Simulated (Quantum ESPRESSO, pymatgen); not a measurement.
# Ba2NiWO6: is the PBEsol cell converged?, part 2 of 2

A determination of Ba2NiWO6 (Kristallografiya 19 386 1974; from the Crystallography Open Database) has the symmetry Fm-3m by its coordinates and, in the standard setting, a = 8.0660 Å; the temperature isn't stated. Of 1 other database entry left by a screen for date, conditions and known doubts (one for each paper, copies merged, outliers from papers on other subjects dropped), 1 agrees within 0.3 % on the edges; its volume differs by -0.1 %. The calculations give a static lattice, without the thermal and zero-point expansion that the measured cell holds, so a cell somewhat smaller than measured can be the better one. The base settings aren't converged: a higher cutoff moves the PBEsol volume by +0.5 %. Before PBEsol is judged against this, how far do numerical settings move its result?

Plane-wave DFT relaxations.

So far. Step 4 (PBEsol, cutoff 735 eV): PBEsol, cutoff 735 eV: volume error -1.5 %, against -2.0 % for PBEsol; the edges move by 0.17 % at most. Step 5 (PBEsol, k-mesh 4×4×4): PBEsol, k-mesh 4×4×4: volume error -2.0 %, against -2.0 % for PBEsol; the edges move by 0.00 % at most.

## Step 6: PBEsol, k-mesh 8×8×8

Level of this step: DFT, PBEsol, plane waves, GBRV 1.5 ultrasoft potentials, scalar-relativistic, ferromagnetic start, cell and ions relaxed at zero pressure, no thermal or zero-point expansion (Quantum ESPRESSO).

This run takes the base input with another k-mesh, to see whether the cell has converged in Brillouin-zone sampling.

File pw.in:

```
&control
  calculation = 'vc-relax'
  pseudo_dir = './'
  outdir = './tmp'
  disk_io = 'none'
  tstress = .true.
  tprnfor = .true.
  forc_conv_thr = 3.89e-04
  etot_conv_thr = 1.0e-4
  nstep = 60
/
&system
  ibrav = 0
  nat = 10
  ntyp = 4
  ecutwfc = 40
  ecutrho = 240
  occupations = 'smearing'
  smearing = 'fd'
  degauss = 0.00367
  nspin = 2
  starting_magnetization(2) = 0.40
/
&electrons
  conv_thr = 5.0e-08
  mixing_beta = 0.4
  electron_maxstep = 120
/
&ions
/
&cell
  press_conv_thr = 0.15
/
ATOMIC_SPECIES
  Ba 137.327 ba_pbesol_v1.uspp.F.UPF
  Ni 58.693 ni_pbesol_v1.4.uspp.F.UPF
  W 183.840 w_pbesol_v1.2.uspp.F.UPF
  O 15.999 o_pbesol_v1.2.uspp.F.UPF
CELL_PARAMETERS angstrom
  0.00000000 4.03300000 4.03300000
  4.03300000 0.00000000 4.03300000
  4.03300000 4.03300000 0.00000000
ATOMIC_POSITIONS crystal
  Ba 0.25000000 0.25000000 0.25000000
  Ba 0.75000000 0.75000000 0.75000000
  Ni 0.50000000 0.50000000 0.50000000
  W 0.00000000 0.00000000 0.00000000
  O 0.77000000 0.23000000 0.23000000
  O 0.23000000 0.77000000 0.23000000
  O 0.23000000 0.77000000 0.77000000
  O 0.77000000 0.23000000 0.77000000
  O 0.23000000 0.23000000 0.77000000
  O 0.77000000 0.77000000 0.23000000
K_POINTS automatic
  8 8 8 0 0 0
```

Run with:

```bash
$ OMP_NUM_THREADS=1 mpirun -n 4 pw.x -nk 4 -in pw.in > pw.x.log
```

Log:

```text
[banner, memory and clock lines left out]
Program PWSCF v.7.5 starts

          URL

     Message from routine setup:
     using ibrav=0 with symmetry is DISCOURAGED, use correct ibrav instead

     G-vector sticks info

     bravais-lattice index     =            0
     lattice parameter (alat)  =      10.7781  a.u.
     unit-cell volume          =     885.3424 (a.u.)^3
     number of atoms/cell      =           10
[...]
Computing stress (Cartesian axis) and pressure

     negative rho (up, down):  1.194E-01 1.192E-01
          total   stress  (Ry/bohr**3)                   (kbar)     P=       -1.81
[...]
-0.00000000  -0.00001234   0.00000000           -0.00       -1.81        0.00
   0.00000000  -0.00000000  -0.00001234            0.00       -0.00       -1.81

     Message from routine punch:
     Nothing written, as per user request (disk_io='none')

     [... timings left out ...]
[key lines of the parts left out:]
!    total energy              =    -836.67948285 Ry
total magnetization       =     2.00 Bohr mag/cell
the Fermi energy is    12.3484 ev
convergence has been achieved in  16 iterations
```

Run time: 9.9 min. Hardware: 4 MPI ranks of Arm Neoverse V2, shared host; peak memory 1.1 GiB.

Conventional cell: a = 8.0123 Å (-0.67 %); volume 12.859 Å³ an atom; total moment 2.00 μB a primitive cell.

PBEsol, k-mesh 8×8×8: volume error -2.0 %, against -2.0 % for PBEsol; the edges move by 0.00 % at most.

## Step 7: PBEsol (QE, PseudoDojo)

Quantum ESPRESSO runs PBEsol again with another set of potentials, PseudoDojo 0.4.1 norm-conserving, and a cutoff of 1143 eV that wasn't tested.

pw.in, as its differences from that of step 6:

```diff
@@ -15,4 +15,4 @@
   ntyp = 4
-  ecutwfc = 40
-  ecutrho = 240
+  ecutwfc = 84
+  ecutrho = 336
   occupations = 'smearing'
@@ -34,6 +34,6 @@
 ATOMIC_SPECIES
-  Ba 137.327 ba_pbesol_v1.uspp.F.UPF
-  Ni 58.693 ni_pbesol_v1.4.uspp.F.UPF
-  W 183.840 w_pbesol_v1.2.uspp.F.UPF
-  O 15.999 o_pbesol_v1.2.uspp.F.UPF
+  Ba 137.327 Ba.upf
+  Ni 58.693 Ni.upf
+  W 183.840 W.upf
+  O 15.999 O.upf
 CELL_PARAMETERS angstrom
@@ -54,2 +54,2 @@
 K_POINTS automatic
-  8 8 8 0 0 0
+  6 6 6 0 0 0
```

Log:

```text
[banner, memory and clock lines left out]
Program PWSCF v.7.5 starts

          URL

     Message from routine setup:
     using ibrav=0 with symmetry is DISCOURAGED, use correct ibrav instead

     G-vector sticks info

     bravais-lattice index     =            0
     lattice parameter (alat)  =      10.7781  a.u.
     unit-cell volume          =     885.3424 (a.u.)^3
     number of atoms/cell      =           10
[...]
Computing stress (Cartesian axis) and pressure

          total   stress  (Ry/bohr**3)                   (kbar)     P=       -2.13
[...]
0.00000000  -0.00001448  -0.00000000            0.00       -2.13       -0.00
   0.00000000  -0.00000000  -0.00001448            0.00       -0.00       -2.13

     Message from routine punch:
     Nothing written, as per user request (disk_io='none')

     [... timings left out ...]
[key lines of the parts left out:]
!    total energy              =    -797.91787180 Ry
total magnetization       =     2.00 Bohr mag/cell
the Fermi energy is    12.4225 ev
convergence has been achieved in  14 iterations
```

Wall time 9.6 min (4 MPI ranks); peak memory 1.1 GiB; 38 min of CPU time.

Conventional cell: a = 8.0000 Å (-0.82 %); volume 12.800 Å³ an atom; total moment 2.00 μB a primitive cell.

PBEsol (QE, PseudoDojo): volume error -2.4 %, against -2.0 % for PBEsol; the edges move by 0.15 % at most.

## Step 8: Side by side

```csv
run,Δa (%),ΔV (%),largest atom shift from the start (Å),wall time
PBEsol,-0.67,-2.0,0.091,5.4 min
"PBEsol, k-mesh 3×3×3",-0.66,-2.0,0.090,2.2 min
"PBEsol, cutoff 735 eV",-0.50,-1.5,0.089,9.5 min
"PBEsol, k-mesh 4×4×4",-0.66,-2.0,0.091,3.3 min
"PBEsol, k-mesh 8×8×8",-0.67,-2.0,0.091,9.9 min
"PBEsol (QE, PseudoDojo)",-0.82,-2.4,0.087,9.6 min
```

Shifts are changes of fractional coordinates times the final cell. Quantum ESPRESSO times are on 4 MPI ranks of Arm Neoverse V2, shared host.

## Step 9: Summary of results

```yaml
measured_volume: 13.119 Å³ an atom
pbesol_base_settings: 12.859 Å³ an atom (-2.0 %)
range_over_the_runs_of_the_table: -2.4 to -1.5 %
```

**Reading.** Among the runs of the table, settings and potentials move the PBEsol volume by 0.5 points at most (PBEsol, cutoff 735 eV) and single edges by 0.17 %, against a volume error of -2.0 % in the base run. A denser mesh and a higher cutoff move no edge by more than 0.17 %, so the base run isn't converged beyond that, and a plateau wasn't shown. With other potentials the volume differs by -0.4 points (PBEsol (QE, PseudoDojo)); against the run at the higher cutoff the differences are -0.9 points. Thermal and zero-point motion add to the measured volume, from a few tenths of a percent in stiff or open networks to a few percent in soft salts, soft metals and crystals of the lightest elements. A static lattice lacks it, so the fair target lies below the measured volume, by an amount that wasn't calculated. All magnetic runs start ferromagnetic and no other order was tried. Where the real compound is an antiferromagnet or a paramagnet, as most 3d oxides, halides and chalcogenides are, the errors mix the functional with the wrong order and are no fair test of it. No run shown here has spin-orbit coupling, which can matter for elements this heavy. The series held 10 more runs that this account leaves out, of which 2 used unsound settings on purpose. Their results may lie outside the ranges given here.

[Logs are printed without paths, hosts, clocks, repeated set-up lines and the standing remarks that a program may print on its own settings, such as how far it seeks lower states.]

[Hosts, paths, dates, database ids (printed as entryN), source tags and the programs' standing remarks are cut or masked in the printed files.]

[Quantum ESPRESSO's closing line is left out.]
